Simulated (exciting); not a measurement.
AlBO3, space group R-3c, O K edge of atom 3, with 1 B at 1.38 Å (terminal, site symmetry 2); the tensor is averaged over the atoms equivalent by symmetry. Method: exciting, all-electron LAPW+lo, LDA, exchange and screened direct term (singlet BSE), 3×3×3 shifted k points, 28 conduction bands, |G+q| up to 3 bohr⁻¹, full RPA screening with nempty = 55, Lorentzian half width 0.45 eV.

```
Al O B
1.0
     2.23190    1.28859    4.58167
    -2.23190    1.28859    4.58167
     0.00000   -2.57718    4.58167
Al O B
2 6 2
Direct
  0.50000 0.50000 0.50000
  0.00000 0.00000 0.00000
  0.44098 0.75000 0.05902
  0.75000 0.05902 0.44098
  0.05902 0.44098 0.75000
  0.55902 0.25000 0.94098
  0.25000 0.94098 0.55902
  0.94098 0.55902 0.25000
  0.75000 0.75000 0.75000
  0.25000 0.25000 0.25000
```

Energy from the Kohn–Sham onset, core level to the lowest empty state found on the meshes used; scaled to the maximum of the polarisation mean:

```csv
E (eV),curve 1,curve 2
-6.0,0.03,0.01
-5.5,0.04,0.01
-5.0,0.05,0.02
-4.5,0.07,0.02
-4.0,0.10,0.02
-3.5,0.17,0.03
-3.0,0.36,0.03
-2.5,0.98,0.05
-2.0,1.21,0.06
-1.5,0.51,0.08
-1.0,0.38,0.15
-0.5,0.42,0.26
0.0,0.45,0.36
0.5,0.52,0.47
1.0,0.66,0.62
1.5,0.93,0.86
2.0,0.99,0.96
2.5,0.71,0.90
3.0,0.58,0.89
3.5,0.47,0.85
4.0,0.37,0.84
4.5,0.37,0.95
5.0,0.47,1.00
5.5,0.51,0.99
6.0,0.53,0.88
6.5,0.51,0.82
7.0,0.49,0.70
7.5,0.43,0.58
8.0,0.33,0.48
8.5,0.24,0.42
9.0,0.21,0.39
9.5,0.19,0.32
10.0,0.15,0.27
10.5,0.12,0.26
11.0,0.09,0.25
11.5,0.07,0.22
12.0,0.07,0.18
12.5,0.06,0.14
13.0,0.06,0.13
13.5,0.08,0.13
14.0,0.08,0.11
```

Question: The curves are the diagonal elements of Im ε for ε ∥ c and ⊥ c. Which is which?

Curve 1: ε ∥ c, maxima -2.2 eV (1.42), 1.8 eV (1.06) and 5.8 eV (0.54). Curve 2: ε ⊥ c, maxima 1.8 eV (0.97) and 5.2 eV (1.00). A K edge probes the empty p states along ε, which follow the bonds' lengths and directions.

Wall times in the study that this comes from, which may hold more runs than are used here (exciting, LDA, LAPW, AlBO3, 10 atoms, k-mesh 3×3×3), all on 2 MPI ranks of Intel Xeon at 2.50GHz (Skylake/Cascade Lake), shared host:

| run | empty bands | runs | wall time |
| --- | --- | --- | --- |
| SCF | – | 2 | 5.7 to 6.7 min each |
| core-level BSE | 28 | 1 | 69 min |

Each time is that of one step. Some steps read the files of earlier runs, which need not all be listed here.

[Banner, clock and machine lines of the logs are left out without a mark of their own.]

[Logs are printed without paths, hosts, clocks, repeated set-up lines and the standing remarks that a program may print on its own settings, such as how far it seeks lower states.]

[Hosts, paths, dates, database ids (printed as entryN), source tags and the programs' standing remarks are cut or masked in the printed files.]
